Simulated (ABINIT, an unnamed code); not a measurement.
BiTeI (P3m1), treated twice.

```xyz
3
Lattice="4.3390 0.0000 0.0000 -2.1695 3.7577 0.0000 0.0000 0.0000 6.8540" Properties=species:S:1:pos:R:3 pbc="T T T"
Bi    0.0000    0.0000    6.3128
Te    2.1695    1.2526    4.6261
I     0.0000    2.5051    1.5305
```

 The runs that relaxed it are not among those shown. Spin-orbit coupling is left out unless a run names it.

The first (ABINIT, G0W0 on LDA, norm-conserving files, 3×3×2 mesh, 259 bands, screening to 176.9 eV, Godby-Needs plasmon pole) moved the gap on the mesh from 1.11 eV to 1.60 eV.

What gap does the second give (ABINIT, G0W0 on LDA, norm-conserving files, 3×3×2 mesh, 259 bands, screening to 176.9 eV, Engel-Farid plasmon pole)?

1.62 eV, that is +0.03 eV from the first. These two treatments agree here; that need not hold for other pole counts or grids.

In the G0W0 run levels were corrected at 2 k points alone, so a gap called «on the mesh» is the least over those, and an edge elsewhere would be missed.

The 3×3×2 mesh is coarse for this cell, which bears on the long-range parts of exchange and screening.

Measured cost of this study's runs, whether or not they are used above (ABINIT, LDA, BiTeI, 3 atoms, cutoff 39 Ha), on shared hosts:

| run | k-mesh | bands | screening cutoff | frequencies | hardware | runs | wall time |
| --- | --- | --- | --- | --- | --- | --- | --- |
| SCF | 6×6×4 | – | – | – | 8 MPI ranks of Arm Neoverse N1 | 1 | 94 s |
| states at fixed density | 3×3×2 | 648 | – | – | 6 MPI ranks of Arm Neoverse N1 | 1 | 21 min |
| screening | 3×3×2 | 259 | 6.5 Ha | plasmon pole | 8 MPI ranks of Arm Neoverse N1 | 1 | 5.7 min |
| G0W0 self-energy | 3×3×2 | 259 | 6.5 Ha | plasmon pole | 8 MPI ranks of Arm Neoverse N1 | 2 | 39 to 98 s each |

Each time is that of one step. Some steps read the files of earlier runs, which need not all be listed here.

[Paths, hosts, dates, memory and timing lines, banners, echoed tables and standing remarks are left out of the program output.]

[Logs are printed without paths, hosts, clocks, repeated set-up lines and the standing remarks that a program may print on its own settings, such as how far it seeks lower states.]

[Runs of the session that timed out or met a known fault of the program may be left out.]

[Hosts, paths, dates, database ids (printed as entryN), source tags and the programs' standing remarks are cut or masked in the printed files.]

[G0W0 gaps are taken among the corrected bands and points alone; a level outside them can change the order at an edge.]

[Where the unnamed code stands beside ABINIT at settings called matched, ABINIT's density can come from a denser mesh and the files from another edition; pairs whose starting gaps differed by over 0.03 eV were left out, so agreement reads better than it is.]
